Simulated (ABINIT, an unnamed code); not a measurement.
# BaTe (Fm-3m): G0W0 with ABINIT, start to end, part 3 of 3

How does a plane-wave GW calculation on BaTe (Fm-3m) run from the first input to the gap?

ABINIT 10.8.3.22 (patched build); PBE and many-body steps on it, plane waves. Known limits of the many-body steps: not at the basis limit; exchange with frozen shells missing; no spin-orbit coupling; coarse k mesh.

So far. Step 4 (Empty states on the mesh, 2×2×2 mesh, 58 bands): On this mesh the gap is 1.541 eV. Step 5 (Screening, 2×2×2 mesh, 54 bands, screening to 98 eV): Local fields lower ε∞ by 17 %. On a Γ-centred mesh this coarse the value itself is usually too large, while a short band sum pulls it down.

The database entry behind the starting cell differs from later determinations by our own check (about 0.2 % short), so it need not match the best structure at ambient conditions.

### Step 6. Self-energy, 2×2×2 mesh, 54 bands, screening to 98 eV

The self-energy is evaluated for the states that the input lists, and the levels follow from it, in one-shot runs by the linearised quasiparticle equation.

This step: G0W0 on PBE, plane waves, norm-conserving pseudopotentials.

run.abi reads:

```
acell 3*1.0 Angstrom
rprim 
  -0.000000000000 3.493000000000 3.493000000000
  3.493000000000 -0.000000000000 3.493000000000
  3.493000000000 3.493000000000 -0.000000000000
ntypat 2
znucl 56 52
natom 2
typat 1 2
xred 
  0.000000000000 0.000000000000 0.000000000000
  0.500000000000 0.500000000000 0.500000000000
pp_dirpath "pseudos"
pseudos "Ba.upf, Te.upf"
ecut 34
ngkpt 2 2 2
nshiftk 1
shiftk 0 0 0
kptopt 1
chksymbreak 0
istwfk *1
occopt 1
irdwfk 1
optdriver 4
nband 54
gwcalctyp 0
ecutsigx 34
symsigma 1
nkptgw 2
kptgw 
  0.0000000000 0.0000000000 0.0000000000
  0.5000000000 0.5000000000 0.0000000000
bdgw 
  11 17
  12 15
ecuteps 3.6
irdscr 1
ppmodel 1
indata_prefix "in"
outdata_prefix "out"
tmpdata_prefix "tmp"
```

The run is started by

```bash
> abinit run.abi > log
```

Numbers of over 12 decimals in the logs are rounded to 6 here.

What it wrote:

```text
.Version 10.8.3.22 of ABINIT. v10.8.2 released Aug 2026.

 Symmetries : space group Fm -3 m (#225); Bravais cF (face-center cubic)
[... echo of the input left out ...]
== DATASET  1 ==================================================================
-   mpi_nproc: 1, omp_nthreads: -1 (-1 if OMP is not activated)

--- !DatasetInfo
iteration_state: {dtset: 1, }
dimensions: {natom: 2, nkpt: 3, mband: 54, nsppol: 1, nspinor: 1, nspden: 1, mpw: 5577, }
cutoff_energies: {ecut:  34.0, pawecutdg:  -1.0, }
electrons: {nelect:   2.60000000E+01, charge:   0.00000000E+00, occopt:   1.00000000E+00, tsmear:   1.00000000E-02, }

 SIGMA: Calculation of the GW corrections

 Based on a program developped by R.W. Godby, V. Olevano, G. Onida, and L. Reining.
 Incorporated in ABINIT by V. Olevano, G.-M. Rignanese, and M. Torrent.
.Using double precision arithmetic ; gwpc =  8

[... cell and pseudopotentials left out ...]
--------------------------------------------------------------------------------

 ==== K-mesh for the wavefunctions ====
 Number of points in the irreducible wedge :     3
[... list of points left out ...]
 Together with 48 symmetry operations and time-reversal symmetry
 yields     8 points in the full Brillouin Zone.

 ==== Q-mesh for screening function ====
 Number of points in the irreducible wedge :     3
[... list of points left out ...]
 Together with 48 symmetry operations and time-reversal symmetry
 yields     8 points in the full Brillouin Zone.

 vcoul_init : cutoff-mode = AUXILIARY_FUNCTION
 q-points for optical limit:   1
     1)      0.000010    0.000020    0.000030
 setmesh: FFT mesh size selected  =    50x   50x   50
          total number of points  =       125000

 Number of electrons calculated from density =   26.0000; Expected =   26.0000
 average of density, n =  0.045201
 r_s =    1.7415
 omega_plasma =   20.5084 [eV]

 === KS Band Gaps ===
  >>>> For spin  1
   Minimum direct gap =   1.9141 [eV], located at k-point      :   0.5000  0.5000  0.0000
   Fundamental gap    =   1.5408 [eV], Top of valence bands at :   0.0000  0.0000  0.0000
                                       Bottom of conduction at :   0.5000  0.5000  0.0000
 SIGMA fundamental parameters:
 PLASMON POLE MODEL  1
 number of plane-waves for SigmaX                 5577
 number of plane-waves for SigmaC and W            169
 number of plane-waves for wavefunctions          5577
 number of bands                                    54
 number of independent spin polarizations            1
 number of spinorial components                      1
 number of k-points in IBZ                           3
 number of q-points in IBZ                           3
 number of symmetry operations                      48
 number of k-points in BZ                            8
 number of q-points in BZ                            8
 number of frequencies for dSigma/dE                 9
 frequency step for dSigma/dE [eV]                0.25
 number of omega for Sigma on real axis              0
 max omega for Sigma on real axis  [eV]           0.00
 zcut for avoiding poles [eV]                     0.10

 EPSILON^-1 parameters (SCR file):
 dimension of the eps^-1 matrix on file            169
 dimension of the eps^-1 matrix used               169
 number of plane-waves for wavefunctions          5577
 number of bands                                    54
 number of q-points in IBZ                           3
 number of frequencies                               2
 number of real frequencies                          1
 number of imag frequencies                          1

 matrix elements of self-energy operator (all in [eV])

 Perturbative Calculation

--- !SelfEnergy_ee
iteration_state: {dtset: 1, }
kpoint     : [   0.000,    0.000,    0.000, ]
spin       : 1
KS_gap     :    2.952
QP_gap     :    3.990
Delta_QP_KS:    1.039
data: !SigmaeeData |
     Band     E0 <VxcDFT>   SigX SigC(E0)      Z dSigC/dE  Sig(E)    E-E0       E
       11   3.636 -11.650 -14.560   2.250   0.804  -0.243 -12.181  -0.531   3.105
       12   3.636 -11.650 -14.560   2.250   0.804  -0.243 -12.181  -0.531   3.105
       13   3.636 -11.650 -14.560   2.250   0.804  -0.243 -12.181  -0.531   3.105
       14   6.588  -8.112  -4.136  -3.361   0.824  -0.213  -7.605   0.507   7.095
       15   6.594  -8.447  -4.047  -3.410   0.809  -0.237  -7.647   0.800   7.394
       16   6.594  -8.447  -4.047  -3.410   0.809  -0.237  -7.647   0.800   7.394
       17   6.594  -8.447  -4.047  -3.410   0.809  -0.237  -7.647   0.800   7.394

--- !SelfEnergy_ee
iteration_state: {dtset: 1, }
kpoint     : [   0.500,    0.500,    0.000, ]
spin       : 1
KS_gap     :    1.914
QP_gap     :    3.013
Delta_QP_KS:    1.099
data: !SigmaeeData |
     Band     E0 <VxcDFT>   SigX SigC(E0)      Z dSigC/dE  Sig(E)    E-E0       E
       12   3.263 -11.355 -14.238   2.206   0.803  -0.245 -11.899  -0.544   2.718
       13   3.263 -11.355 -14.238   2.206   0.803  -0.245 -11.899  -0.544   2.718
       14   5.177  -7.544  -3.643  -3.222   0.818  -0.222  -6.989   0.555   5.731
       15   8.114 -10.441  -5.557  -3.372   0.820  -0.220  -9.201   1.240   9.354

== END DATASET(S) ==============================================================
================================================================================

 -outvars: echo values of variables after computation  --------
           etotal      0.0000000000E+00
            nband          54
             nkpt           3
          spgroup         225
 [... the other variables as echoed above ...]

 Calculation completed.
```

Numbers from this step:

* G0W0 gap on the points computed: 2.626 eV
* starting gap on the mesh: 1.541 eV
* k of the valence top: 0, 0, 0
* k of the conduction bottom: 0.5, 0.5, 0
* Z at the valence top: 0.804
* Z at the conduction bottom: 0.818
* least direct G0W0 gap on the computed points: 3.013 eV

The gap on the mesh goes from 1.54 eV to 2.63 eV, a correction of +1.09 eV.

Limits: finite bands, cutoff and mesh; exchange with frozen shells missing; no spin-orbit coupling; coarse k mesh. v1 is the top filled band, c1 the lowest empty one. The levels before and after the correction (eV, zero at the valence-band top of each column):

|  | conduction bottom | valence top |
| --- | --- | --- |
| Kohn-Sham | 1.54 | 0.00 |
| G0W0 | 2.63 | 0.00 |

|  | level | energy (eV) |
| --- | --- | --- |
| Kohn-Sham | Γ v3-v1 | 0.000 |
| Kohn-Sham | Γ c1 | 2.952 |
| Kohn-Sham | Γ c2-c4 | 2.958 |
| Kohn-Sham | (0.5 0.5 0) v2-v1 | -0.373 |
| Kohn-Sham | (0.5 0.5 0) c1 | 1.541 |
| Kohn-Sham | (0.5 0.5 0) c2 | 4.478 |
| G0W0 | Γ v3-v1 | 0.000 |
| G0W0 | Γ c1 | 3.990 |
| G0W0 | Γ c2-c4 | 4.289 |
| G0W0 | (0.5 0.5 0) v2-v1 | -0.387 |
| G0W0 | (0.5 0.5 0) c1 | 2.626 |
| G0W0 | (0.5 0.5 0) c2 | 6.249 |

### Step 8. Summary of results

- PBE gap: 1.54 eV, indirect
- G0W0 gap on the mesh: 2.63 eV
- GW settings: 2×2×2 mesh, 54 bands, screening to 98 eV, Godby-Needs plasmon pole
- known limits: not at the basis limit; exchange with frozen shells missing; no spin-orbit coupling; coarse k mesh

**Reading.** G0W0 moves the gap on the mesh from 1.54 eV to 2.63 eV (+1.09 eV), with Z of 0.80 and 0.82 at the edges. Local fields lower the RPA ε∞ on this mesh from 13.84 to 11.44; a Γ-centred mesh this coarse tends to raise both, most where the direct gap is narrow, while a short band sum lowers them. Only 2 of the mesh's irreducible points were corrected, so a valley elsewhere could overtake. Bands and cutoff are finite, so the gap is not at the basis limit. The miss can reach some tenths of an eV and take either sign; the mesh is an error of its own. In the G0W0 run levels were corrected at 2 k points alone, so a gap called «on the mesh» is the least over those, and an edge elsewhere would be missed. The 2×2×2 mesh is coarse for this cell, which bears on the long-range parts of exchange and screening. The norm-conserving file of at least one element keeps a d shell over frozen s and p shells of the same row. Exchange with those shells is missing from the self-energy, an error of 0.3 to 0.9 eV in cases checked, whose sign depends on which edge lies on those atoms. The many-body steps are scalar-relativistic: spin-orbit coupling is not in them.

[Paths, hosts, dates, memory and timing lines, banners, echoed tables and standing remarks are left out of the program output.]

[Logs are printed without paths, hosts, clocks, repeated set-up lines and the standing remarks that a program may print on its own settings, such as how far it seeks lower states.]

[Runs of the session that timed out or met a known fault of the program may be left out.]

[Hosts, paths, dates, database ids (printed as entryN), source tags and the programs' standing remarks are cut or masked in the printed files.]

[G0W0 gaps are taken among the corrected bands and points alone; a level outside them can change the order at an edge.]

[Where the unnamed code stands beside ABINIT at settings called matched, ABINIT's density can come from a denser mesh and the files from another edition; pairs whose starting gaps differed by over 0.03 eV were left out, so agreement reads better than it is.]
